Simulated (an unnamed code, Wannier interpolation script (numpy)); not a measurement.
# Sb: cost and accuracy of the Hall conductivities, part 2 of 2

Cheaper and tighter settings are run for Sb. Which results move, and what do they cost?

unnamed code; PBE, plane waves, spinors with spin–orbit coupling; Wannier interpolation.

So far. Step 8 (Self-consistent run, the unnamed code): The run, held to time reversal, converged; its Fermi energy lies at 9.07 eV on this program's zero. Step 8 (Self-consistent run, the unnamed code): Against the run before, the free energy moves by 43 meV an atom.

## Step 9: The Wannier set

Level of this step: PBE plane-wave DFT on spinors with spin-orbit coupling, PAW potentials; Wannier functions (unnamed code).

The Wannier step is made anew for this run.

Trial orbitals: Sb 5s and Sb 5p (8 spinor functions). The windows are counted from the Fermi energy of the run before: outer to 10.6 eV above it, frozen to -1.6 eV.

Input file input.yaml:

```yaml
crystal:
  lattice:
    - [3.16, 0.0, 0.0]
    - [0.0, 3.16, 0.0]
    - [0.0, 0.0, 3.16]
  atoms:
    - { symbol: Sb, position: [0.0, 0.0, 0.0] }
kpoints:
  mp_grid: { grid: [8, 8, 8] }
scf:
  occupations: { method: fermi_dirac, width: 0.05 }
  n_extra_bands: 5
  max_iter: 120
hamiltonian:
  xc: pbe
magnetization:
  noncollinear: true
  spin_orbit: true
checkpoint:
  read: ck
output:
  wannier:
    kmesh: [5, 5, 5]
    projections: [{ species: Sb, l: s, shell: 5 }, { species: Sb, l: p, shell: 5 }]
    seedname: w
    disentanglement: { window: [-2.98, 19.65], frozen_window: [-2.98, 7.51] }
```

The run is started by

```sh
> dft run input.yaml --threads 2 --pin off --max-ram 5120MiB --backend cpu --events-out ev --progress --plain --runs-dir out
```

Numbers of over 12 decimals in the logs are rounded to 6 here.

Log:

```text
[...]
Crystal: 1 atoms, lattice volume = 31.554 Å³
Basis set: ecut = 420 eV, 619 PW (Γ)
Bands: 20, of which v1, the nominal top of the filled ones, is band 15 counted from 1 (14 counted from 0)
Symmetry: 48 space group operations + 48 with time reversal
[...]
k-points: 35 of 512
Projection manifold: j_resolved (fully-relativistic pseudo-atomic orbitals)
[...]
k-point 0: bands = [... 11 lower, -2.8272, 11.6312, 11.6312, 12.5436, 12.5436, 12.5436, 12.5436, 16.1836, ... 1 higher]
  k-point 1: bands = [... 11 lower, -2.6149, 10.1028, 10.1028, 12.1899, 12.1899, 12.7529, 12.7529, 16.3681, ... 1 higher]
  k-point 2: bands = [... 11 lower, -2.0032, 7.2740, 7.2740, 12.6833, 12.6833, 13.3280, 13.3280, 16.9129, ... 1 higher]
  k-point 34: bands = [... 11 lower, 4.2974, 7.1156, 7.1156, 7.8643, 7.8643, 7.8643, 7.8643, 14.0832, ... 1 higher]
[key lines of the parts left out:]
SCF converged after 3 iterations
Magnetization: |M| = 0.0000 μB,  M = (+0.0000, +0.0000, +0.0000) μB
Free energy (F): -6486.826992 eV
Fermi energy:    9.069509 eV
```

It took 5.6 s on 2 threads of Arm Neoverse V2, shared host; peak memory 0.38 GiB; 10 s of CPU time.

The run warns that some states missed the solver's threshold; the test on the path below shows whether that reached the model.

The run wrote the overlaps, projections and energies for the next step.

## Step 10: Berry-phase sums

The script again builds its own model from the overlaps and sums it.

Input file berry.in:

```
seed = w
model = projections
fermi_energy = 9.06951
temperature = 300
threads = 2
electrons = 5
meshes = 30 30 30  65 65 65  100 100 100
reduce_mesh = true
outer_window = -2.98 18.57
frozen_window = -2.98 8.28
subspace_iterations = 15
spread_steps = 150
start = atomic
broadening = 0.05
bands_file = bands.tsv
path = 0 0 0  0 0.5 0  0.5 0.5 0  0 0 0  0.5 0.5 0.5  0 0.5 0
check_window = 0.3
```

The run is started by

```sh
> python berry.py berry.in
```

Log:

```text
Wannier interpolation of Berry-phase quantities

 bands 26, functions 8, k-points 125 (5 5 5), neighbours 6
 states in the outer window: 8 to 14; frozen: 2 to 6
 subspace: Omega_I = 11.4899 A^2 after 12 iterations; least singular value of the projections 5.11e-01; spread descent 12 steps; share on the trial orbitals 0.9987
 total spread 16.7094 A^2
   n      centre (A)                     spread (A^2)
   1    0.0000    0.0000    0.0000     1.4587
   2    0.0000    0.0000    0.0000     1.4587
   3    0.0000    0.0000    0.0000     2.2986
   4    0.0000    0.0000    0.0000     2.2986
   5    0.0000    0.0000    0.0000     2.2987
   6    0.0000    0.0000    0.0000     2.2987
[...]
sums are averaged over 96 operations of the point group (48 with time reversal)
 Fermi level of the model for 5 electrons at 300 K: 9.0206 eV (-49 meV from the typed one)

 bands on the path within 0.3 eV of the Fermi level: miss against the run's own, r.m.s. 122.8 meV, largest 227 meV (44 levels)
 model ready after 1 s

 anomalous Hall conductivity at the Fermi level (S/cm)
   mesh            T = 0: yz          zx          xy    |  T: yz          zx          xy       seconds   points summed
   30   30   30          0.0         0.0         0.0  |         0.0         0.0         0.0       1.3     27000
   65   65   65          0.0         0.0         0.0  |         0.0         0.0         0.0       0.6     10500
  100  100  100          0.0         0.0         0.0  |         0.0         0.0         0.0       1.7     35750
 mesh 30 30 30: spin Hall z:xy x:yz y:zx    -187.8    -187.8    -187.8; orbital   -1200.7   -1200.7   -1200.7; Nernst   0.000   0.000   0.000
 mesh 65 65 65: spin Hall z:xy x:yz y:zx    -188.1    -188.1    -188.1; orbital   -1182.4   -1182.4   -1182.4; Nernst   0.000   0.000   0.000
 mesh 100 100 100: spin Hall z:xy x:yz y:zx    -188.8    -188.8    -188.8; orbital   -1189.0   -1189.0   -1189.0; Nernst   0.000   0.000   0.000
 largest part removed by the averaging on the shifted mesh 30 30 30 (noise of model and mesh): ahc 0, shc 12, ohc 116

 at the Fermi level, T = 300 K: states below 5.000, density of states 0.496 /eV a cell
[...]
plasma energies xx yy zz (eV):   10.560   10.560   10.560
[...]
spin Hall conductivity ((hbar/e) S/cm); rows current, columns field
   x         0.0        0.0        0.0
             0.0        0.0     -188.8
             0.0      188.8        0.0
   y         0.0        0.0      188.8
             0.0        0.0        0.0
          -188.8        0.0        0.0
   z         0.0     -188.8        0.0
           188.8        0.0        0.0
             0.0        0.0        0.0
 orbital (atom-centred) Hall conductivity ((hbar/e) S/cm); rows current, columns field
   x         0.0        0.0        0.0
             0.0        0.0    -1189.0
             0.0     1189.0        0.0
   y         0.0        0.0     1189.0
             0.0        0.0        0.0
         -1189.0        0.0        0.0
   z         0.0    -1189.0        0.0
          1189.0        0.0        0.0
             0.0        0.0        0.0
[...]
done after 4 s
```

Run time: 4.7 s. Hardware: 2 threads; peak memory 0.1 GiB.

The model misses the run's bands near the Fermi energy by more than 50 meV r.m.s. or 400 meV, so its sums are not taken as properties.

Numbers from this step:

```
least singular value of the projections            : 0.5111
miss along the path near the Fermi energy, r.m.s.  : 0.1228 eV
miss along the path near the Fermi energy, largest : 0.2275 eV
```

## Step 11: Summary of results

| Item | Value |
| --- | --- |
| comparison | none obtained |

In words: Fewer than two runs gave values that stand (420 eV, SCF 5×5×5, Wannier 4×4×4: the model missed its limits, 420 eV, SCF 7×7×7, Wannier 4×4×4: the model missed its limits and 420 eV, SCF 8×8×8, Wannier 5×5×5: the model missed its limits), so the series gives no comparison.

[Logs and program files are shortened in this print: banners, set-up blocks, solver, clock and traceback lines can be left out without a mark of their own.]

[Logs are printed without paths, hosts, clocks, repeated set-up lines and the standing remarks that a program may print on its own settings, such as how far it seeks lower states.]

[Hosts, paths, dates, database ids (printed as entryN), source tags and the programs' standing remarks are cut or masked in the printed files.]

[Where a cell is said to come from a database of computed structures, the database is the Materials Project.]

[Lattice constants of own cells that a recipe calls measured were typed without a cited source.]
